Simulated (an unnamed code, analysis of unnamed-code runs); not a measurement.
# A hop of F in SrClF (P4/nmm), charge +1, part 2 of 4

Wanted: path and barrier of a jump of F in SrClF (P4/nmm) at charge +1. The case: V_F hop (2.9 Å), in a cell of 48 host atoms with 1 F taken out.

unnamed code; plane-wave PAW DFT, PBEsol; nudged elastic band between two relaxed defect structures at fixed charge in a uniform background.

So far: Starting point; Relaxation of the start point, charge +1; Relaxation of the end point, charge +1.

### Step 4. Nudged elastic band, charge +1

5 movable images are laid between the ends on a pair-potential path, which keeps atoms from colliding in the first guess. Each image feels the true force across the path and a spring force along it. The highest image is set to climb to the top of the path.

This step: plane-wave PAW DFT, PBEsol; nudged elastic band between two relaxed defect structures at fixed charge in a uniform background.

qp1.neb/input.yaml

```yaml
crystal:
  lattice:
    - [8.17044219, 0.0, 0.0]
    - [0.0, 8.17044219, 0.0]
    - [0.0, 0.0, 13.82639926]
  atoms:
    - { symbol: Sr, position: [-0.00041988, 0.25311661, 0.40057558] }
    - { symbol: Sr, position: [0.24942766, 0.00050273, 0.09947602] }
    - { symbol: Cl, position: [0.2461038, 0.00054532, 0.32267148] }
    - { symbol: Cl, position: [-0.00040726, 0.25581313, 0.18179793] }
    - { symbol: F, position: [0.24909822, 0.24997595, -0.00020881] }
    - { symbol: F, position: [-0.00034152, 0.00049726, -0.0002358] }
    - { symbol: Sr, position: [-0.00034227, 0.250373, 0.90013084] }
    - { symbol: Sr, position: [0.25214933, 0.00055225, 0.59890785] }
    - { symbol: Cl, position: [0.25497905, 0.00049769, 0.81772676] }
    - { symbol: Cl, position: [-0.00040953, 0.24713631, 0.67688458] }
    - { symbol: F, position: [0.25882884, 0.25982444, 0.49974714] }
    - { symbol: F, position: [-0.00044863, 0.000566, 0.49975721] }
    - { symbol: Sr, position: [-0.00043062, 0.74796247, 0.40059507] }
    - { symbol: Sr, position: [0.2495596, 0.50050087, 0.10042372] }
    - { symbol: Cl, position: [0.26643611, 0.50052071, 0.3286495] }
    - { symbol: Cl, position: [-0.00033582, 0.74519316, 0.18180802] }
    - { symbol: F, position: [0.24911515, 0.75102376, -0.00020888] }
    - { symbol: F, position: [-0.00033735, 0.50053023, 0.00086308] }
    - { symbol: Sr, position: [-0.0003524, 0.7507001, 0.90010026] }
    - { symbol: Sr, position: [0.23476411, 0.50055098, 0.61024421] }
    - { symbol: Cl, position: [0.24598028, 0.50053145, 0.8232705] }
    - { symbol: Cl, position: [-0.00040807, 0.75397387, 0.67685316] }
    - { symbol: F, position: [0.2587909, 0.74132798, 0.49971681] }
    - { symbol: F, position: [-0.00038302, 0.50054381, 0.50140424] }
    - { symbol: Sr, position: [0.49959442, 0.23570763, 0.38927811] }
    - { symbol: Sr, position: [0.74983781, 0.00054316, 0.0994306] }
    - { symbol: Cl, position: [0.7530282, 0.0005412, 0.32263226] }
    - { symbol: Cl, position: [0.49964829, 0.24682027, 0.17627998] }
    - { symbol: F, position: [0.75016861, 0.25002608, -0.00022443] }
    - { symbol: F, position: [0.49962975, 0.00053761, -0.00127205] }
    - { symbol: Sr, position: [0.49961278, 0.25045473, 0.89917249] }
    - { symbol: Sr, position: [0.74699443, 0.00055536, 0.59892985] }
    - { symbol: Cl, position: [0.74428716, 0.00047781, 0.81776304] }
    - { symbol: Cl, position: [0.49963798, 0.26728361, 0.67085028] }
    - { symbol: F, position: [0.74037358, 0.25980178, 0.49973724] }
    - { symbol: F, position: [0.49958897, 0.00057931, 0.49806049] }
    - { symbol: Sr, position: [0.49959362, 0.76542166, 0.38927229] }
    - { symbol: Sr, position: [0.74972504, 0.50055067, 0.10040095] }
    - { symbol: Cl, position: [0.73280635, 0.50058353, 0.32863479] }
    - { symbol: Cl, position: [0.49960537, 0.75423934, 0.17628208] }
    - { symbol: F, position: [0.75019089, 0.75104472, -0.00019626] }
    - { symbol: F, position: [0.49961542, 0.50051495, -0.00018175] }
    - { symbol: Sr, position: [0.49962263, 0.75059484, 0.89921547] }
    - { symbol: Sr, position: [0.76447348, 0.50056435, 0.61026287] }
    - { symbol: Cl, position: [0.75325501, 0.50055886, 0.82328575] }
    - { symbol: Cl, position: [0.49957399, 0.73372405, 0.67082306] }
    - { symbol: F, position: [0.74036441, 0.74127376, 0.49975244] }
total_charge: 1
basis:
  ecutwfc: 420
  xc_grid: 2
hamiltonian:
  xc: pbesol
kpoints:
  mp_grid: { grid: [1, 1, 1] }
scf:
  occupations: { method: fixed }
  max_iter: 100
output:
  forces: true
neb:
  images: 5
  f_tol: 0.05
  climbing: true
  initial_path: idpp
  max_iterations: 45
  order_check: true
  final_atoms:
    - { symbol: Sr, position: [0.01402382, 0.25104674, 0.38924867] }
    - { symbol: Sr, position: [0.2492219, 0.00076685, 0.09942142] }
[... 8 atom lines left out ...]
    - { symbol: F, position: [0.24916769, 0.25104749, 0.49802904] }
[... 8 atom lines left out ...]
    - { symbol: Sr, position: [0.2491266, 0.49848577, 0.59893266] }
[... 3 atom lines left out ...]
    - { symbol: F, position: [-0.00978079, 0.49217563, 0.49974962] }
    - { symbol: Sr, position: [0.48437138, 0.25107001, 0.3893669] }
[... 6 atom lines left out ...]
    - { symbol: Sr, position: [0.74923079, -0.01382706, 0.61036123] }
[... 1 atom line left out ...]
    - { symbol: Cl, position: [0.51612097, 0.25100967, 0.6706187] }
    - { symbol: F, position: [0.50801558, 0.49217847, 0.49981888] }
    - { symbol: F, position: [0.50812913, 0.00989707, 0.49980113] }
[... 2 atom lines left out ...]
    - { symbol: Cl, position: [0.74910392, 0.48418039, 0.32890519] }
[... 4 atom lines left out ...]
    - { symbol: Sr, position: [0.74916335, 0.5158627, 0.61031093] }
[... 2 atom lines left out ...]
    - { symbol: F, position: [0.74913734, 0.7510308, 0.50157483] }
```

On the command line:

```sh
> dft run input.yaml --threads 4 --pin off --max-ram 7536MiB --backend cpu --events-out ev --progress --plain --runs-dir out
```

Numbers of over 12 decimals in the logs are rounded to 6 here.

The program printed:

```text
[...]
Warning: neb: disabling space-group detection — the band's intermediate images generally break the endpoint symmetry, so no spatial operation reduces the k-mesh or symmetrises the density, except that a semilocal band can use its path's symmetry ahead of [...]
[...]
parallel-image band execution: 4 concurrent image workers
NEB image 0
Crystal: 47 atoms, lattice volume = 922.997 Å³
Basis set: ecut = 420 eV, 18095 PW (Γ), exchange–correlation on 120×120×192 points (8 copies of the dense FFT grid, shifted against one another)
Bands: 235, of which v1, the nominal top of the filled ones, is band 188 counted from 1 (187 counted from 0)
Symmetry: 1 space group operations
k-points: 1
[...]
SCF iter   1: F=—  HF=-84972.759052 eV  |F-HF|=—  |Δ(HF+E_count)|=         —  Δρ=4.47e-3  dr2=2.65e-1  ethr=1.77e-3  ⟨swp⟩=7.0  Hψ=1129  notcnv=0  defer=45
[...]
SCF iter   9: F=-84972.683285 eV  HF=-84972.683285 eV  |F-HF|=6.32e-8  |Δ(HF+E_count)|=   1.13e-6  Δρ=2.14e-6  dr2=5.98e-8  ethr=2.66e-11  ⟨swp⟩=6.0  Hψ=880  notcnv=0
SCF 1 converged in 9 iterations: F = -84972.683285 eV  dr2 = 5.98e-8
[...]
NSCF: frozen V_eff on 1 k-points
NEB image 6
SCF iter   1: F=—  HF=-84972.759022 eV  |F-HF|=—  |Δ(HF+E_count)|=         —  Δρ=4.47e-3  dr2=2.65e-1  ethr=1.77e-3  ⟨swp⟩=7.0  Hψ=1129  notcnv=0  defer=45
[...]
SCF iter   9: F=-84972.683143 eV  HF=-84972.683143 eV  |F-HF|=6.44e-8  |Δ(HF+E_count)|=   1.13e-6  Δρ=2.12e-6  dr2=6.01e-8  ethr=2.66e-11  ⟨swp⟩=5.0  Hψ=879  notcnv=0
SCF 2 converged in 9 iterations: F = -84972.683143 eV  dr2 = 6.01e-8
[...]
NEB end point (image 0): max|allowed force component| = 1.089e-2 eV/Å (the criterion of neb.relax_end_points is 1.000e-2)
NEB end point (image 6): max|allowed force component| = 9.503e-3 eV/Å (the criterion of neb.relax_end_points is 1.000e-2)
NEB image 1
SCF iter   1: F=—  HF=-84972.514732 eV  |F-HF|=—  |Δ(HF+E_count)|=         —  Δρ=4.47e-3  dr2=2.58e-1  ethr=1.77e-3  ⟨swp⟩=7.0  Hψ=886  notcnv=0  defer=45
[...]
SCF iter   9: F=-84972.442203 eV  HF=-84972.442202 eV  |F-HF|=3.39e-8  |Δ(HF+E_count)|=   1.07e-6  Δρ=3.23e-6  dr2=8.61e-8  ethr=2.66e-11  ⟨swp⟩=5.0  Hψ=879  notcnv=0
SCF 3 converged in 9 iterations: F = -84972.442203 eV  dr2 = 8.61e-8
NEB image 2
SCF iter   1: F=—  HF=-84972.134020 eV  |F-HF|=—  |Δ(HF+E_count)|=         —  Δρ=4.46e-3  dr2=2.49e-1  ethr=1.77e-3  ⟨swp⟩=7.0  Hψ=1139  notcnv=0  defer=45
[...]
SCF iter   9: F=-84972.058838 eV  HF=-84972.058838 eV  |F-HF|=1.15e-8  |Δ(HF+E_count)|=   4.07e-7  Δρ=2.66e-6  dr2=5.39e-8  ethr=2.66e-11  ⟨swp⟩=5.0  Hψ=840  notcnv=0
SCF 4 converged in 9 iterations: F = -84972.058838 eV  dr2 = 5.39e-8
NEB image 3
SCF iter   1: F=—  HF=-84971.958313 eV  |F-HF|=—  |Δ(HF+E_count)|=         —  Δρ=4.48e-3  dr2=2.47e-1  ethr=1.77e-3  ⟨swp⟩=8.0  Hψ=879  notcnv=0  defer=45
[...]
SCF iter   9: F=-84971.884616 eV  HF=-84971.884616 eV  |F-HF|=4.19e-9  |Δ(HF+E_count)|=   1.39e-7  Δρ=2.23e-6  dr2=3.35e-8  ethr=2.66e-11  ⟨swp⟩=4.0  Hψ=772  notcnv=0
SCF 5 converged in 9 iterations: F = -84971.884616 eV  dr2 = 3.35e-8
NEB image 4
SCF iter   1: F=—  HF=-84972.135812 eV  |F-HF|=—  |Δ(HF+E_count)|=         —  Δρ=4.46e-3  dr2=2.50e-1  ethr=1.77e-3  ⟨swp⟩=7.0  Hψ=1140  notcnv=0  defer=46
[...]
SCF iter   9: F=-84972.060570 eV  HF=-84972.060570 eV  |F-HF|=1.05e-8  |Δ(HF+E_count)|=   4.12e-7  Δρ=2.71e-6  dr2=5.54e-8  ethr=2.66e-11  ⟨swp⟩=5.0  Hψ=840  notcnv=0
SCF 6 converged in 9 iterations: F = -84972.060570 eV  dr2 = 5.54e-8
NEB image 5
SCF iter   1: F=—  HF=-84972.518888 eV  |F-HF|=—  |Δ(HF+E_count)|=         —  Δρ=4.46e-3  dr2=2.57e-1  ethr=1.77e-3  ⟨swp⟩=7.0  Hψ=1135  notcnv=0  defer=45
[...]
SCF iter   9: F=-84972.444084 eV  HF=-84972.444084 eV  |F-HF|=2.42e-8  |Δ(HF+E_count)|=   9.30e-7  Δρ=3.40e-6  dr2=9.18e-8  ethr=2.66e-11  ⟨swp⟩=5.0  Hψ=886  notcnv=0
SCF 7 converged in 9 iterations: F = -84972.444084 eV  dr2 = 9.18e-8
NEB iter   1: max|band force component| = 1.107e0 eV/Å  barrier→ = 0.7987 eV  barrier← = 0.7985 eV  Δτ_max = 0.1998 Å  (63 SCF iters)
NEB image 1
[...]
SCF iter   8: F=-84972.479413 eV  HF=-84972.479413 eV  |F-HF|=9.66e-8  |Δ(HF+E_count)|=   1.75e-7  Δρ=2.81e-6  dr2=8.29e-8  ethr=2.66e-11  ⟨swp⟩=4.0  Hψ=1019  notcnv=0
SCF 8 converged in 8 iterations: F = -84972.479413 eV  dr2 = 8.29e-8
NEB image 2
[...]
SCF iter   8: F=-84972.153377 eV  HF=-84972.153377 eV  |F-HF|=7.68e-8  |Δ(HF+E_count)|=   2.49e-7  Δρ=2.64e-6  dr2=7.63e-8  ethr=2.66e-11  ⟨swp⟩=4.0  Hψ=1009  notcnv=0
SCF 9 converged in 8 iterations: F = -84972.153377 eV  dr2 = 7.63e-8
NEB image 3
[...]
SCF iter   8: F=-84972.005357 eV  HF=-84972.005357 eV  |F-HF|=4.98e-8  |Δ(HF+E_count)|=   3.18e-7  Δρ=2.87e-6  dr2=7.91e-8  ethr=2.66e-11  ⟨swp⟩=4.0  Hψ=997  notcnv=0
SCF 10 converged in 8 iterations: F = -84972.005357 eV  dr2 = 7.91e-8
NEB image 4
[...]
SCF iter   8: F=-84972.157662 eV  HF=-84972.157662 eV  |F-HF|=7.96e-8  |Δ(HF+E_count)|=   2.50e-7  Δρ=2.66e-6  dr2=7.78e-8  ethr=2.66e-11  ⟨swp⟩=4.0  Hψ=1009  notcnv=0
SCF 11 converged in 8 iterations: F = -84972.157662 eV  dr2 = 7.78e-8
NEB image 5
[...]
SCF iter   8: F=-84972.483485 eV  HF=-84972.483485 eV  |F-HF|=1.01e-7  |Δ(HF+E_count)|=   1.80e-7  Δρ=2.84e-6  dr2=8.53e-8  ethr=2.66e-11  ⟨swp⟩=4.0  Hψ=1017  notcnv=0
SCF 12 converged in 8 iterations: F = -84972.483485 eV  dr2 = 8.53e-8
NEB iter   2: max|band force component| = 3.977e-1 eV/Å  barrier→ = 0.6779 eV  barrier← = 0.6778 eV  CI = image 3  Δτ_max = 0.0623 Å  (40 SCF iters)
NEB image 1
[...]
SCF iter   8: F=-84972.530901 eV  HF=-84972.530901 eV  |F-HF|=1.32e-8  |Δ(HF+E_count)|=   6.82e-8  Δρ=1.30e-6  dr2=1.87e-8  ethr=2.66e-11  ⟨swp⟩=3.0  Hψ=858  notcnv=0
SCF 13 converged in 8 iterations: F = -84972.530901 eV  dr2 = 1.87e-8
NEB image 2
[...]
SCF iter   8: F=-84972.232758 eV  HF=-84972.232758 eV  |F-HF|=1.01e-8  |Δ(HF+E_count)|=   7.44e-8  Δρ=1.40e-6  dr2=1.87e-8  ethr=2.66e-11  ⟨swp⟩=5.0  Hψ=840  notcnv=0
SCF 14 converged in 8 iterations: F = -84972.232758 eV  dr2 = 1.87e-8
NEB image 3
[...]
SCF iter   8: F=-84972.094710 eV  HF=-84972.094710 eV  |F-HF|=7.64e-9  |Δ(HF+E_count)|=   9.35e-8  Δρ=1.29e-6  dr2=1.53e-8  ethr=2.66e-11  ⟨swp⟩=5.0  Hψ=840  notcnv=0
SCF 15 converged in 8 iterations: F = -84972.094710 eV  dr2 = 1.53e-8
NEB image 4
[...]
SCF iter   9: F=-84972.094235 eV  HF=-84972.094235 eV  |F-HF|=3.49e-10  |Δ(HF+E_count)|=   2.17e-9  Δρ=2.08e-7  dr2=4.37e-10  ethr=1.00e-12  ⟨swp⟩=5.0  Hψ=787  notcnv=0
SCF 42 converged in 9 iterations: F = -84972.094235 eV  dr2 = 4.37e-10
NEB point 15 about image 3
SCF iter   1: F=—  HF=-84972.099590 eV  |F-HF|=—  |Δ(HF+E_count)|=         —  Δρ=2.32e-3  dr2=3.31e-2  ethr=1.40e-4  ⟨swp⟩=6.0  Hψ=497  notcnv=0  defer=45
[...]
SCF iter   9: F=-84972.089945 eV  HF=-84972.089945 eV  |F-HF|=2.33e-10  |Δ(HF+E_count)|=   4.28e-9  Δρ=1.97e-7  dr2=3.55e-10  ethr=1.00e-12  ⟨swp⟩=5.0  Hψ=837  notcnv=0
SCF 43 converged in 9 iterations: F = -84972.089945 eV  dr2 = 3.55e-10
NEB point between images 0 and 1
[...]
SCF iter   8: F=-84972.638151 eV  HF=-84972.638151 eV  |F-HF|=8.80e-9  |Δ(HF+E_count)|=   1.45e-7  Δρ=1.26e-6  dr2=1.44e-8  ethr=2.66e-11  ⟨swp⟩=4.0  Hψ=915  notcnv=0
SCF 44 converged in 8 iterations: F = -84972.638151 eV  dr2 = 1.44e-8
NEB point between images 1 and 2
[...]
SCF iter   8: F=-84972.383759 eV  HF=-84972.383759 eV  |F-HF|=1.27e-8  |Δ(HF+E_count)|=   7.65e-9  Δρ=1.83e-6  dr2=2.94e-8  ethr=2.66e-11  ⟨swp⟩=3.0  Hψ=953  notcnv=0
SCF 45 converged in 8 iterations: F = -84972.383759 eV  dr2 = 2.94e-8
NEB point between images 2 and 3
[...]
SCF iter   8: F=-84972.136147 eV  HF=-84972.136147 eV  |F-HF|=2.79e-8  |Δ(HF+E_count)|=   2.28e-7  Δρ=2.00e-6  dr2=3.92e-8  ethr=2.66e-11  ⟨swp⟩=4.0  Hψ=985  notcnv=0
SCF 46 converged in 8 iterations: F = -84972.136147 eV  dr2 = 3.92e-8
NEB point between images 3 and 4
[...]
SCF iter   8: F=-84972.136419 eV  HF=-84972.136419 eV  |F-HF|=3.68e-8  |Δ(HF+E_count)|=   3.53e-7  Δρ=1.95e-6  dr2=3.83e-8  ethr=2.66e-11  ⟨swp⟩=4.0  Hψ=1009  notcnv=0
SCF 47 converged in 8 iterations: F = -84972.136419 eV  dr2 = 3.83e-8
NEB point between images 4 and 5
[...]
SCF iter   8: F=-84972.386321 eV  HF=-84972.386321 eV  |F-HF|=5.10e-8  |Δ(HF+E_count)|=   2.92e-7  Δρ=1.80e-6  dr2=3.75e-8  ethr=2.66e-11  ⟨swp⟩=4.0  Hψ=1020  notcnv=0
SCF 48 converged in 8 iterations: F = -84972.386321 eV  dr2 = 3.75e-8
NEB point between images 5 and 6
[...]
SCF iter   8: F=-84972.640057 eV  HF=-84972.640057 eV  |F-HF|=9.44e-9  |Δ(HF+E_count)|=   1.43e-7  Δρ=1.31e-6  dr2=1.54e-8  ethr=2.66e-11  ⟨swp⟩=4.0  Hψ=915  notcnv=0
SCF 49 converged in 8 iterations: F = -84972.640057 eV  dr2 = 1.54e-8
NEB iter   5: max|band force component| = 1.376e-2 eV/Å  barrier→ = 0.5832 eV  barrier← = 0.5830 eV  CI = image 3  Δτ_max = 0.0000 Å  (218 SCF iters)
SCF converged after 6 iterations
Free energy (F): -84972.100111 eV
[...]
Internal energy: -84972.100111 eV  (E = F + TS)
E sigma→0 (E₀):  -84972.100111 eV
Fermi energy:    4.931996 eV
[...]
--- Forces (eV/Å), atoms counted from 1 ---
  atom   1  Sr    -0.00882563     0.00447439     0.00110795
  atom   2  Sr    -0.00254920    -0.00262604     0.00422517
  [... 8 atoms left out ...]
  atom  11  F      0.00413983    -0.00562897    -0.00067943
  [... 12 atoms left out ...]
  atom  24  F      0.00440483    -0.00083668    -0.00371018
  atom  25  Sr    -0.01053558    -0.01060901     0.00287574
  [... 6 atoms left out ...]
  atom  32  Sr     0.00098231    -0.00103026     0.00058762
  [... 1 atom left out ...]
  atom  34  Cl     0.00366183     0.00382308     0.00770595
  atom  35  F      0.01253417     0.01205304    -0.01375995
  atom  36  F     -0.00544533     0.00418195    -0.00091378
  [... 2 atoms left out ...]
  atom  39  Cl     0.00557611     0.00563447     0.00129455
  [... 4 atoms left out ...]
  atom  44  Sr    -0.01134878    -0.01141891     0.00621515
  [... 2 atoms left out ...]
  atom  47  F     -0.00061689     0.00450856    -0.00408540
  max |Σ_I F_I| component: 1.59e-5 eV/Å
--- Band table (eV) ---
[...]
this run last wrote the band of iteration 5 to <dir>
--- NEB band (7 images, 5 band iterations, 391 SCF iterations) ---
  forward barrier  = 0.583174 eV
  backward barrier = 0.583032 eV
  climbing image's point = a first-order saddle point (lowest curvatures found: -1.22 and 1.09 eV/Å²)
  energies are F+E_penalty+E_count in eV, relative to image 0
  image     s (Å)  Δ vs image 0  max|band force component| (eV/Å)
      0    0.0000      0.000000                                 —
      1    0.4911      0.147898                          9.942e-3
      2    0.9821      0.445481                          1.371e-2
  *   3    1.4730      0.583174                          1.376e-2
      4    1.9668      0.444199                          1.326e-2
      5    2.4608      0.144787                          9.930e-3
      6    2.9549      0.000142                                 —
  saddle-point geometry (image 3):
  cell:  # Å, volume = 922.9968 Å³
    - [8.17044219, 0.0, 0.0]
    - [0.0, 8.17044219, 0.0]
    - [0.0, 0.0, 13.82639926]
  atoms:
    - { symbol: Sr, position: [0.008134, 0.257541, 0.392781] }
    - { symbol: Sr, position: [0.248718, 9.066980172247024e-5, 0.098951] }
    - { symbol: Cl, position: [0.243503, -0.005129, 0.323659] }
    - { symbol: Cl, position: [0.004783, 0.252508, 0.178736] }
    - { symbol: F, position: [0.248017, 0.250587, -0.000950] }
    - { symbol: F, position: [-0.000807, 0.000732, -7.864520226045711e-6] }
    - { symbol: Sr, position: [-0.000528, 0.249569, 0.899818] }
    - { symbol: Sr, position: [0.251204, 0.002573, 0.597586] }
    - { symbol: Cl, position: [0.247773, -0.000835, 0.819395] }
    - { symbol: Cl, position: [-0.012026, 0.247329, 0.673149] }
    - { symbol: F, position: [0.253217, 0.256512, 0.497798] }
    - { symbol: F, position: [-0.010778, 0.011304, 0.499647] }
    - { symbol: Sr, position: [-0.002035, 0.749335, 0.402073] }
    - { symbol: Sr, position: [0.249125, 0.501719, 0.099687] }
    - { symbol: Cl, position: [0.261099, 0.504542, 0.326239] }
    - { symbol: Cl, position: [6.123478919610634e-5, 0.751444, 0.180695] }
    - { symbol: F, position: [0.249360, 0.750566, -1.1285135888860844e-5] }
    - { symbol: F, position: [0.000541, 0.500803, 0.000436] }
    - { symbol: Sr, position: [-2.6950366714620592e-5, 0.751347, 0.900528] }
    - { symbol: Sr, position: [0.241942, 0.493899, 0.606561] }
    - { symbol: Cl, position: [0.243815, 0.499519, 0.820765] }
    - { symbol: Cl, position: [0.005876, 0.757237, 0.675462] }
    - { symbol: F, position: [0.259976, 0.740552, 0.499647] }
    - { symbol: F, position: [-0.004086, 0.495361, 0.501568] }
    - { symbol: Sr, position: [0.487748, 0.239128, 0.381753] }
    - { symbol: Sr, position: [0.750349, 0.000500, 0.099687] }
    - { symbol: Cl, position: [0.753173, 0.012481, 0.326258] }
    - { symbol: Cl, position: [0.497261, 0.248626, 0.172153] }
    - { symbol: F, position: [0.750560, 0.249492, -0.000293] }
    - { symbol: F, position: [0.499215, -0.000609, -0.000960] }
    - { symbol: Sr, position: [0.497999, 0.249372, 0.900416] }
    - { symbol: Sr, position: [0.742523, -0.006675, 0.606558] }
    - { symbol: Cl, position: [0.748163, -0.004807, 0.820763] }
    - { symbol: Cl, position: [0.495946, 0.247317, 0.682923] }
    - { symbol: F, position: [0.623415, 0.374745, 0.500972] }
    - { symbol: F, position: [0.505124, 0.004588, 0.497804] }
    - { symbol: Sr, position: [0.506167, 0.759515, 0.392776] }
    - { symbol: Sr, position: [0.750565, 0.501937, 0.099122] }
    - { symbol: Cl, position: [0.750912, 0.502295, 0.317459] }
    - { symbol: Cl, position: [0.501140, 0.756170, 0.178732] }
    - { symbol: F, position: [0.749430, 0.751914, 0.000431] }
    - { symbol: F, position: [0.498120, 0.501932, -0.000292] }
    - { symbol: Sr, position: [0.498199, 0.750845, 0.899818] }
    - { symbol: Sr, position: [0.762328, 0.513710, 0.617580] }
    - { symbol: Cl, position: [0.751400, 0.502768, 0.827088] }
    - { symbol: Cl, position: [0.495954, 0.739361, 0.673171] }
    - { symbol: F, position: [0.743970, 0.747285, 0.501578] }
```

It took 2.3 min on 4 threads of Intel Xeon 6975P-C (Granite Rapids), shared host; peak memory 3.2 GiB.

Reading the cycles: dr2 is the Hartree energy of the density residual (eV), the measure of convergence; HF is the Harris–Foulkes estimate of the energy, which meets the free energy F at convergence.

Images along the path:

```tsv
image	path (Å)	energy (eV)	F35: x, y, z (Å)
0	0.000	0.0000	6.049, 2.123, 6.910
1	0.491	0.1479	5.759, 2.402, 6.922
2	0.982	0.4455	5.430, 2.725, 6.927
3	1.473	0.5832	5.094, 3.062, 6.927
4	1.967	0.4442	4.755, 3.400, 6.927
5	2.461	0.1448	4.430, 3.731, 6.922
6	2.955	0.0001	4.151, 4.021, 6.911
```

Read from the output:

```yaml
free_energy: -84972.1001 eV
barrier_forward: 0.5832 eV
barrier_backward: 0.5830 eV
end_less_start: 1.42e-4 eV
hop_length: 2.685 Å
```

Track of the atom that was set to move:

```tsv
image	x (Å)	y (Å)	z (Å)	nearest neighbour	distance (Å)
0	6.049	2.123	6.91	Sr	2.498
1	5.759	2.402	6.922	Sr	2.391
2	5.43	2.725	6.927	Sr	2.303
3	5.094	3.062	6.927	Sr	2.275
4	4.755	3.4	6.927	Sr	2.303
5	4.43	3.731	6.922	Sr	2.393
6	4.151	4.021	6.911	Sr	2.5
```

The band met its tolerance of 0.05 eV/Å after 5 iterations, with image 3 on top (the start counts as 0). F35, which moves farthest between the ends, has 4 Sr at 2.50 to 2.52 Å nearest at the start and 2 Sr at 2.27 Å at the top.

[end of part 2 of 4]

[Logs are printed without paths, hosts, clocks, repeated set-up lines and the standing remarks that a program may print on its own settings, such as how far it seeks lower states.]

[Hosts, paths, dates, database ids (printed as entryN), source tags and the programs' standing remarks are cut or masked in the printed files.]
